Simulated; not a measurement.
# Dielectric response of CaF2 (111) films

Aim: the electronic and static ε of fluorite CaF2 (111) from films of several thicknesses in a field.

Main program and level: unnamed code; plane-wave DFT, PBE, built-in PAW, in the first sound run; inputs show where later runs differ.

**What experiment says.**

For CaF2, fluorite (Bridgman-grown crystal machined into a cylinder, 15 K), “Microwave characterisation of CaF2 at cryogenic temperatures using a dielectric resonator technique” (2012, arxiv:1209.0110) gives, by TE011 dielectric resonator: static dielectric constant (real relative permittivity at 29.25 GHz, 15 K) 6.483 ± 0.026 [Microwave value at 29.25 GHz; abstract gives 6.484 at 15 K; uncertainty dominated by …].

## (1) The structure

The cell holds 6 atoms: 4 F and 2 Ca. Its edges and angles: a = 3.861 Å, b = 3.861 Å, c = 22.728 Å, α = 90.0°, β = 90.0°, γ = 120.0°. It derives from CaF2 (fluorite CaF2). Vacuum lies along c.

## (2) Relaxing the film, 6 atoms, units 2

The structure is relaxed first, because levels and dipoles at a surface follow the positions of the outer atoms.

Contents of input.yaml:

```yaml
crystal:
  lattice:
    - [3.86080303, 0.0, 0.0]
    - [-1.93040151, 3.3435535, 0.0]
    - [0.0, 0.0, 22.7284987047]
  atoms:
    - { symbol: F, position: [0.66666667, 0.33333333, 0.3959786397] }
    - { symbol: Ca, position: [0.33333333, 0.66666667, 0.4306524265] }
    - { symbol: F, position: [0.0, 0.0, 0.4653262132] }
    - { symbol: F, position: [0.33333333, 0.66666667, 0.5346737868] }
    - { symbol: Ca, position: [0.0, 0.0, 0.5693475735] }
    - { symbol: F, position: [0.66666667, 0.33333333, 0.6040213603] }
kpoints:
  mp_grid: { grid: [12, 12, 1] }
hamiltonian:
  xc: pbe
scf:
  occupations: { method: fixed }
  convergence: { dr2_threshold: 1.0e-09 }
efield:
  axis: 3
  dipole_correction: true
  ramp_position: 0.97
  ramp_width: 0.06
relax:
  f_tol: 0.003
  max_steps: 100
output:
  write_potential: true
  write_density: true
  volumetric_format: npy
```

On the command line:

```bash
dft run input.yaml --threads 4 --pin off --max-ram 16384MiB --backend cpu --events-out ev --progress --plain --runs-dir out
```

Numbers of over 12 decimals in the logs are rounded to 6 here.

Output:

```text
Engine: dft, aarch64-unknown-linux-gnu
Pseudopotentials: kind: paw
Pseudopotential: F, paw, valence charge 7, recommended cutoff 420 eV (normal), F.paw
Pseudopotential: Ca, paw, valence charge 10, recommended cutoff 420 eV (normal), Ca.paw
Functional definition: PBE
  parameter kappa = 0.804
  parameter beta = 0.066725
  exchange = pbe_x(kappa = kappa, mu = beta*pi^2/3)
  correlation = pbe_c(beta = beta)
Crystal: 6 atoms, lattice volume = 293.398 Å³
Basis set: ecut = 420 eV, 5787 PW (Γ), exchange–correlation on 54×54×320 points (8 copies of the dense FFT grid, shifted against one another)
Bands: 30, of which v1, the nominal top of the filled ones, is band 24 counted from 1 (23 counted from 0)
Symmetry: 6 space group operations
k-points: 19 of 144 (time reversal used)
Non-local potential: F, projectors of the file, l = 0: 2, l = 1: 2, l = 2: 1
Non-local potential: Ca, projectors of the file, l = 0: 3, l = 1: 2, l = 2: 2
PAW form: soft (Blöchl's): semilocal exchange-correlation on the pseudo side does not see the compensation charge
PAW one-centre angular grid: F, 110 points (default); XC on 64 Gauss nodes
PAW one-centre angular grid: Ca, 110 points (default); XC on 64 Gauss nodes
Initial density: superposition of atomic densities (neutral atoms: chi_scale 0, normalization atom), corrected by the library's trained network
Initial wavefunctions: pseudopotential atomic-orbital guess
Functional: x = pbe(κ = 0.804, μ = 0.219515), c = pbe(β = 0.066725)
SCF iter   1: F=—  HF=-6879.047598 eV  |F-HF|=—  |Δ(HF+E_count)|=         —  Δρ=6.73e-4  dr2=4.70e-3  ethr=1.77e-3  p=0.000 e·Å  D=2.64e-14 V/Å  ΔV_dip=-0.00 eV  dr2_dipole=1.31e-12  V_vac-E_F(+/−)=7.78/7.78 eV  ⟨swp⟩=6.5  Hψ=2500  notcnv=0  defer=68
efield: sawtooth ramp at fractional position 0.9700 (set: `efield.ramp_position`, or a place that a band, a saddle search or an elastic batch's reference lends), width 0.0600; the density the first Hamiltonian is built on has a dipole p = 0.000 e·Å; the dipole correction subtracts the counter field D = 2.64e-14 V/Å, which shifts the + side's vacuum level by -0.00 eV against the − side's; the planar-averaged density in the ramp window peaks in size at 3.9e-6 e/Å³
preconditioner: auto → Resta (q_TF=auto, 2.018 Å⁻¹)  ε∞=1.7  [insulator: Δε(μ)=6.479 eV  Ē_g=17.459 eV  n_scr=44 (ndim 8)  ℏωp=14.4 eV  f_vac=0.696  ε∞_Penn≈1.7  vacuum switching on, ρ_ref=2.2e-2 e/Å³]
SCF iter   2: F=—  HF=-6879.049032 eV  |F-HF|=—  |Δ(HF+E_count)|=   1.43e-3  Δρ=5.45e-4  dr2=8.15e-4  ethr=9.78e-6  p=-0.000 e·Å  D=-6.07e-7 V/Å  ΔV_dip=0.00 eV  dr2_dipole=1.06e-14  V_vac-E_F(+/−)=7.87/7.87 eV  ⟨swp⟩=5.4  Hψ=1459  notcnv=0  defer=75
density mixer auto → msr1: gapped (density of states about μ 0.00 of a free-electron gas's, 44 screened modes)
SCF iter   3: F=—  HF=-6879.048970 eV  |F-HF|=—  |Δ(HF+E_count)|=   6.27e-5  Δρ=2.73e-4  dr2=1.81e-4  ethr=1.70e-6  p=-0.000 e·Å  D=-5.02e-7 V/Å  ΔV_dip=0.00 eV  dr2_dipole=1.86e-12  V_vac-E_F(+/−)=7.93/7.93 eV  ⟨swp⟩=2.7  Hψ=984  notcnv=0  defer=75
SCF iter   4: F=—  HF=-6879.048973 eV  |F-HF|=—  |Δ(HF+E_count)|=   3.78e-6  Δρ=6.88e-5  dr2=1.07e-5  ethr=3.78e-7  p=-0.000 e·Å  D=-2.35e-8 V/Å  ΔV_dip=0.00 eV  dr2_dipole=2.78e-13  V_vac-E_F(+/−)=7.95/7.95 eV  ⟨swp⟩=2.3  Hψ=795  notcnv=0  defer=75
SCF iter   5: F=—  HF=-6879.048998 eV  |F-HF|=—  |Δ(HF+E_count)|=   2.46e-5  Δρ=2.72e-5  dr2=1.19e-6  ethr=2.22e-8  p=-0.000 e·Å  D=-3.41e-7 V/Å  ΔV_dip=0.00 eV  dr2_dipole=3.52e-13  V_vac-E_F(+/−)=7.96/7.96 eV  ⟨swp⟩=2.5  Hψ=1013  notcnv=0  defer=75
SCF iter   6: F=—  HF=-6879.049058 eV  |F-HF|=—  |Δ(HF+E_count)|=   5.99e-5  Δρ=1.28e-5  dr2=3.21e-7  ethr=2.47e-9  p=-0.000 e·Å  D=-1.20e-7 V/Å  ΔV_dip=0.00 eV  dr2_dipole=5.17e-15  V_vac-E_F(+/−)=7.96/7.96 eV  ⟨swp⟩=2.0  Hψ=1022  notcnv=0  defer=75
SCF iter   7: F=—  HF=-6879.049058 eV  |F-HF|=—  |Δ(HF+E_count)|=   2.41e-8  Δρ=1.77e-6  dr2=5.91e-9  ethr=6.69e-10  p=-0.000 e·Å  D=-1.06e-7 V/Å  ΔV_dip=0.00 eV  dr2_dipole=2.28e-17  V_vac-E_F(+/−)=7.96/7.96 eV  ⟨swp⟩=2.0  Hψ=771  notcnv=0  defer=75
SCF iter   8: F=-6879.049058 eV  HF=-6879.049058 eV  |F-HF|=2.82e-10  |Δ(HF+E_count)|=   1.63e-8  Δρ=3.85e-7  dr2=2.80e-10  ethr=2.08e-12  p=-0.000 e·Å  D=-1.09e-7 V/Å  ΔV_dip=0.00 eV  dr2_dipole=5.25e-14  V_vac-E_F(+/−)=7.96/7.96 eV  ⟨swp⟩=8.1  Hψ=3528  notcnv=0
SCF 1 converged in 8 iterations: F = -6879.049058 eV  dr2 = 2.80e-10
  greatest PAW one-centre occupation: 0.995 electrons in one spin orbital (limit 2), on the Ca atom at site 1 (counted from 0), in its partial waves of l = 0
relax step   1: F+E_penalty+E_count = -6879.04905794 eV  Δ(F+E_penalty+E_count) = +0.000e0 eV  max|allowed force component| = 1.706e-1 eV/Å  Δτ_max = 0.0000 Å  (8 SCF iters, accepted)
Initial density: handed on by an earlier stage of this run
Initial wavefunctions: those handed on with the density
iter 1 solved again at ethr=7.42e-5 eV; its pass at ethr=3.10e-3 eV (dr2=3.56e-2 eV) is discarded
SCF iter   1: F=—  HF=-6879.073141 eV  |F-HF|=—  |Δ(HF+E_count)|=         —  Δρ=2.60e-3  dr2=3.55e-2  ethr=7.42e-5  p=-0.000 e·Å  D=-1.09e-7 V/Å  ΔV_dip=0.00 eV  dr2_dipole=5.89e-15  V_vac-E_F(+/−)=7.95/7.95 eV  ⟨swp⟩=1.8  Hψ=2269  notcnv=0  defer=70
efield: sawtooth ramp at fractional position 0.9700 (set: `efield.ramp_position`, or a place that a band, a saddle search or an elastic batch's reference lends), width 0.0600; the density the first Hamiltonian is built on has a dipole p = -0.000 e·Å; the dipole correction subtracts the counter field D = -1.09e-7 V/Å, which shifts the + side's vacuum level by +0.00 eV against the − side's; the planar-averaged density in the ramp window peaks in size at 2.9e-7 e/Å³
preconditioner: auto → Resta (q_TF=auto, 2.018 Å⁻¹)  ε∞=1.7  [insulator: Δε(μ)=6.514 eV  Ē_g=17.377 eV  n_scr=44 (ndim 8)  ℏωp=14.4 eV  f_vac=0.690  ε∞_Penn≈1.7  vacuum switching on, ρ_ref=2.2e-2 e/Å³]
SCF iter   2: F=—  HF=-6879.060110 eV  |F-HF|=—  |Δ(HF+E_count)|=   1.30e-2  Δρ=1.07e-3  dr2=5.08e-3  ethr=7.39e-5  p=-0.000 e·Å  D=-9.14e-8 V/Å  ΔV_dip=0.00 eV  dr2_dipole=6.94e-14  V_vac-E_F(+/−)=8.09/8.09 eV  ⟨swp⟩=3.2  Hψ=755  notcnv=0  defer=75  κ⁻¹=1.0e0(r=1)
density mixer auto → broyden: gapped, where msr1 would fit the directions that read negative (density of states about μ 0.00 of a free-electron gas's, 44 screened modes)
SCF iter   3: F=—  HF=-6879.058267 eV  |F-HF|=—  |Δ(HF+E_count)|=   1.84e-3  Δρ=3.18e-4  dr2=1.63e-4  ethr=1.06e-5  p=-0.000 e·Å  D=-2.21e-7 V/Å  ΔV_dip=0.00 eV  dr2_dipole=1.86e-13  V_vac-E_F(+/−)=8.17/8.17 eV  ⟨swp⟩=3.6  Hψ=857  notcnv=0  defer=76  κ⁻¹=3.6e-2(r=2)
[...]
SCF iter   7: F=—  HF=-6879.058333 eV  |F-HF|=—  |Δ(HF+E_count)|=   1.01e-7  Δρ=1.92e-6  dr2=5.80e-9  ethr=1.65e-10  p=0.000 e·Å  D=1.47e-8 V/Å  ΔV_dip=-0.00 eV  dr2_dipole=3.67e-15  V_vac-E_F(+/−)=8.17/8.17 eV  ⟨swp⟩=2.1  Hψ=924  notcnv=0  defer=68  κ⁻¹=5.0e-7(r=6)
SCF iter   8: F=-6879.058333 eV  HF=-6879.058333 eV  |F-HF|=5.22e-10  |Δ(HF+E_count)|=   1.58e-9  Δρ=5.53e-7  dr2=5.87e-10  ethr=2.08e-12  p=-0.000 e·Å  D=-1.71e-9 V/Å  ΔV_dip=0.00 eV  dr2_dipole=3.86e-14  V_vac-E_F(+/−)=8.17/8.17 eV  ⟨swp⟩=7.9  Hψ=3430  notcnv=0
SCF 2 converged in 8 iterations: F = -6879.058333 eV  dr2 = 5.87e-10
relax step   2: F+E_penalty+E_count = -6879.05833260 eV  Δ(F+E_penalty+E_count) = -9.275e-3 eV  max|allowed force component| = 6.602e-2 eV/Å  Δτ_max = 0.0741 Å  (8 SCF iters, accepted)
SCF iter   1: F=—  HF=-6879.060636 eV  |F-HF|=—  |Δ(HF+E_count)|=         —  Δρ=6.79e-4  dr2=2.53e-3  ethr=4.92e-5  p=-0.000 e·Å  D=-1.71e-9 V/Å  ΔV_dip=0.00 eV  dr2_dipole=7.25e-15  V_vac-E_F(+/−)=8.18/8.18 eV  ⟨swp⟩=4.7  Hψ=1339  notcnv=0  defer=75
efield: sawtooth ramp at fractional position 0.9700 (set: `efield.ramp_position`, or a place that a band, a saddle search or an elastic batch's reference lends), width 0.0600; the density the first Hamiltonian is built on has a dipole p = -0.000 e·Å; the dipole correction subtracts the counter field D = -1.71e-9 V/Å, which shifts the + side's vacuum level by +0.00 eV against the − side's; the planar-averaged density in the ramp window peaks in size at 4.5e-8 e/Å³
preconditioner: auto → Resta (q_TF=auto, 2.018 Å⁻¹)  ε∞=1.7  [insulator: Δε(μ)=6.657 eV  Ē_g=17.470 eV  n_scr=44 (ndim 8)  ℏωp=14.4 eV  f_vac=0.690  ε∞_Penn≈1.7  vacuum switching on, ρ_ref=2.2e-2 e/Å³]
SCF iter   2: F=—  HF=-6879.059693 eV  |F-HF|=—  |Δ(HF+E_count)|=   9.44e-4  Δρ=2.75e-4  dr2=3.70e-4  ethr=5.28e-6  p=-0.000 e·Å  D=-3.43e-8 V/Å  ΔV_dip=0.00 eV  dr2_dipole=6.92e-15  V_vac-E_F(+/−)=8.13/8.13 eV  ⟨swp⟩=2.6  Hψ=889  notcnv=0  defer=75  κ⁻¹=1.0e0(r=1)
density mixer auto → broyden: gapped, where msr1 would fit the directions that read negative (density of states about μ 0.00 of a free-electron gas's, 44 screened modes)
SCF iter   3: F=—  HF=-6879.059549 eV  |F-HF|=—  |Δ(HF+E_count)|=   1.44e-4  Δρ=7.93e-5  dr2=9.45e-6  ethr=7.70e-7  p=0.000 e·Å  D=1.32e-8 V/Å  ΔV_dip=-0.00 eV  dr2_dipole=8.80e-15  V_vac-E_F(+/−)=8.11/8.11 eV  ⟨swp⟩=2.1  Hψ=806  notcnv=0  defer=75  κ⁻¹=3.2e-2(r=2)
SCF iter   4: F=—  HF=-6879.059550 eV  |F-HF|=—  |Δ(HF+E_count)|=   1.02e-6  Δρ=3.48e-5  dr2=1.64e-6  ethr=1.97e-8  p=-0.000 e·Å  D=-1.75e-8 V/Å  ΔV_dip=0.00 eV  dr2_dipole=1.83e-15  V_vac-E_F(+/−)=8.10/8.10 eV  ⟨swp⟩=2.2  Hψ=928  notcnv=0  defer=63  κ⁻¹=4.2e-3(r=3)
SCF iter   5: F=—  HF=-6879.059611 eV  |F-HF|=—  |Δ(HF+E_count)|=   6.06e-5  Δρ=9.11e-6  dr2=1.17e-7  ethr=3.42e-9  p=-0.000 e·Å  D=-3.99e-8 V/Å  ΔV_dip=0.00 eV  dr2_dipole=8.51e-16  V_vac-E_F(+/−)=8.10/8.10 eV  ⟨swp⟩=2.0  Hψ=764  notcnv=0  defer=41  κ⁻¹=3.2e-4(r=4)
SCF iter   6: F=—  HF=-6879.059611 eV  |F-HF|=—  |Δ(HF+E_count)|=   1.06e-7  Δρ=2.72e-6  dr2=7.79e-9  ethr=2.43e-10  p=-0.000 e·Å  D=-5.60e-8 V/Å  ΔV_dip=0.00 eV  dr2_dipole=3.22e-15  V_vac-E_F(+/−)=8.10/8.10 eV  ⟨swp⟩=2.2  Hψ=809  notcnv=0  defer=41  κ⁻¹=1.6e-5(r=5)
SCF iter   7: F=—  HF=-6879.059611 eV  |F-HF|=—  |Δ(HF+E_count)|=   6.64e-9  Δρ=1.19e-6  dr2=1.24e-9  ethr=2.08e-12  p=-0.000 e·Å  D=-3.49e-8 V/Å  ΔV_dip=0.00 eV  dr2_dipole=4.45e-14  V_vac-E_F(+/−)=8.10/8.10 eV  ⟨swp⟩=7.9  Hψ=3463  notcnv=0  κ⁻¹=2.3e-6(r=6)
SCF iter   8: F=-6879.059611 eV  HF=-6879.059611 eV  |F-HF|=8.00e-11  |Δ(HF+E_count)|=   1.33e-9  Δρ=1.74e-7  dr2=5.26e-11  ethr=2.08e-12  p=0.000 e·Å  D=6.86e-8 V/Å  ΔV_dip=-0.00 eV  dr2_dipole=1.75e-16  V_vac-E_F(+/−)=8.10/8.10 eV  ⟨swp⟩=7.3  Hψ=3117  notcnv=0
SCF 3 converged in 8 iterations: F = -6879.059611 eV  dr2 = 5.26e-11
relax step   3: F+E_penalty+E_count = -6879.05961077 eV  Δ(F+E_penalty+E_count) = -1.278e-3 eV  max|allowed force component| = 2.427e-3 eV/Å  Δτ_max = 0.0195 Å  (8 SCF iters, accepted)
NSCF: frozen V_eff on 19 k-points
the band table was solved once a step of the walk had ended and its energy, with any forces and stress, was formed, with the checks that follow a solve (3926 applications of the Hamiltonian). They found nothing against the state; the energy, forces and stress were not computed again (output.eigenvalues in the input reference)
WARN: The output density's exchange-correlation potential varies sharply where the density is thin. Do not read a vacuum level from v_tot or v_xc, or from such a field of the output density. On a cell that repeats whose density bears no net charge and no dipole along the vacuum's axis use v_es (v_loc + v_h of the components); under efield.dipole_correction with no amplitude use v_es + v_field, which holds any externa [...]
SCF converged after 8 iterations
Stability not checked: this state was not tested for a lower state beside it, because the mixer in use, unlike msr1, does not test its closes by its own steps (another_mixer; see scf.mixing.algorithm and scf.lower_state_search)
Free energy (F): -6879.059611 eV
Harris-Foulkes:  -6879.059611 eV  (|F-HF|=8.00e-11)
Internal energy: -6879.059611 eV  (E = F + TS)
E sigma→0 (E₀):  -6879.059611 eV
Fermi energy:    -4.900950 eV
Dipole field:    D = 0.000000 V/Å  (p = 0.000000 e·Å, saw-weighted, corrected)
Work function:   Φ+ = 8.1046 eV   Φ− = 8.1046 eV
Levels:          The Fermi level and band energies are counted from a zero that moves with the ramp; work functions are not
--- Per-component energies (eV) ---
  E_band       = -765.001468
  E_kinetic    = 1383.332057
  E_local      = -36502.686854  (includes V_loc(G=0)·N_el)
  E_nonlocal   = 419.733061
  E_hartree    = 17541.424676
  E_xc         = -596.716936
  E_vxc        = -755.284010  (∫ρ·V_xc dr)
  E_paw        = -2518.507026  (= ΣΔE_a)
  E_vpaw       = -392.952786  (= ΣTr[D̂ρ^β])
  E_aug_tail   = 0.008203  (compensation charges beyond the density's cutoff)
  E_efield     = 0.000000  (sawtooth field / dipole correction)
  E_vefield    = -0.000000  (∫n·V_field dr)
  E_ewald      = 13394.353208
  E_smearing   = -0.000000  (= −TS)
  E_closure    = 0.000000  (closes the sum)
  Σ components = -6879.059611   (vs F -6879.059611, Δ=0.00e0)
--- Forces (eV/Å), atoms counted from 1 ---
  atom   1  F      0.00000000     0.00000000    -0.00239459
  atom   2  Ca    -0.00000000    -0.00000000     0.00000171
  atom   3  F     -0.00000000    -0.00000000    -0.00242604
  atom   4  F      0.00000000     0.00000000     0.00242751
  atom   5  Ca     0.00000000     0.00000000    -0.00000325
  atom   6  F     -0.00000000    -0.00000000     0.00239475
  max |Σ_I F_I| component: 9.36e-8 eV/Å
--- Band table (eV; the first three rows and the last of 19) ---
  k-point 0: bands = [... 20 lower, -5.2869, -5.1929, -5.1084, -5.1084, 1.7161, 2.1147, 3.2184, 3.7879, ... 2 higher]
  k-point 1: bands = [... 20 lower, -5.2886, -5.1579, -5.1133, -5.1111, 1.8374, 2.2030, 3.3160, 3.7995, ... 2 higher]
  k-point 2: bands = [... 20 lower, -5.2505, -5.1332, -5.1199, -5.0718, 2.1687, 2.4578, 3.5844, 3.7275, ... 2 higher]
  k-point 18: bands = [... 20 lower, -5.1669, -5.1669, -5.1125, -4.9361, 3.5106, 3.8101, 3.8101, 4.1185, ... 2 higher]
--- Relaxed structure (3 steps of the walk, 3 accepted, 0 SCFs on fresh bases) ---
  F+E_penalty+E_count = -6879.05961077 eV   max|allowed force component| = 2.427e-3 eV/Å
  atoms:
    - { symbol: F, position: [0.666667, 0.333333, 0.393578] }
    - { symbol: Ca, position: [0.333333, 0.666667, 0.429985] }
    - { symbol: F, position: [-1.3277350881732715e-19, 0, 0.465936] }
    - { symbol: F, position: [0.333333, 0.666667, 0.534064] }
    - { symbol: Ca, position: [-1.4539240342319012e-19, 0, 0.570015] }
    - { symbol: F, position: [0.666667, 0.333333, 0.606422] }
```

Run time: 11 s. Hardware: 4 threads of Arm Neoverse V1, shared host; peak memory 0.57 GiB.

Step by step:

| step | energy less that of the first step (eV) | largest force component (eV/Å) |
| --- | --- | --- |
| 1 | 0.0000 | 0.1706 |
| 2 | -0.0093 | 0.0660 |
| 3 | -0.0106 | 0.0024 |

Forces are held to the 6 operations that the run works with; a distortion that breaks them can't arise in this run.

The atoms that moved most (Å):

```csv
atom,dx,dy,dz,length
F6,0.000,0.000,0.055,0.055
F1,0.000,0.000,-0.055,0.055
Ca5,0.000,0.000,0.015,0.015
Ca2,0.000,0.000,-0.015,0.015
F4,0.000,0.000,-0.014,0.014
F3,0.000,0.000,0.014,0.014
```

Final coordinates:

```cif
data_structure
_symmetry_space_group_name_H-M 'P 1'
_symmetry_Int_Tables_number 1
_cell_length_a 3.8608
_cell_length_b 3.8608
_cell_length_c 22.7285
_cell_angle_alpha 90.000
_cell_angle_beta 90.000
_cell_angle_gamma 120.000
_cell_volume 293.40
loop_
_atom_site_label
_atom_site_type_symbol
_atom_site_fract_x
_atom_site_fract_y
_atom_site_fract_z
_atom_site_occupancy
F1 F 0.66667 0.33333 0.39358 1
Ca2 Ca 0.33333 0.66667 0.42999 1
F3 F 0.00000 0.00000 0.46594 1
F4 F 0.33333 0.66667 0.53406 1
Ca5 Ca 0.00000 0.00000 0.57001 1
F6 F 0.66667 0.33333 0.60642 1
```

Numbers from this step:

```
gap on the k-mesh             : 6.617 eV
dipole along the normal       : 8.73e-8 e·Å
ionisation energy, upper face : 8.105 eV
electron affinity, upper face : 1.488 eV
```

Running mean over 3.152 Å of the planar mean; the ramp of the sawtooth is left out. The electron's electrostatic potential energy less the highest filled level by z:

```
z (Å)  electron's electrostatic potential energy less the highest filled level (eV)
    3                                                                          8.10
    4                                                                          8.10
    5                                                                          8.10
    6                                                                          8.09
    7                                                                          7.68
    8                                                                          4.67
    9                                                                          1.00
   10                                                                        -0.157
   11                                                                       -0.0909
   12                                                                       -0.0937
   13                                                                        -0.134
   14                                                                          1.88
   15                                                                          5.70
   16                                                                          7.96
   17                                                                          8.10
   18                                                                          8.10
   19                                                                          8.10
```

The relaxation took 3 steps and lowered the energy by 0.011 eV; the largest force on the free atoms ends at 0.0024 eV/Å.

The gap is 6.62 eV, with the valence edge 8.10 eV and the conduction edge 1.49 eV under the upper vacuum level.

(Part 1 of 6 ends here.)

[Logs are printed without paths, hosts, clocks, repeated set-up lines and the standing remarks that a program may print on its own settings, such as how far it seeks lower states.]

[Hosts, paths, dates, database ids (printed as entryN), source tags and the programs' standing remarks are cut or masked in the printed files.]

[Maps of the electrostatic potential energy from the program leave out the sawtooth potential of an applied field or a dipole correction, so their vacuum need not be flat; planar profiles and work functions include it.]
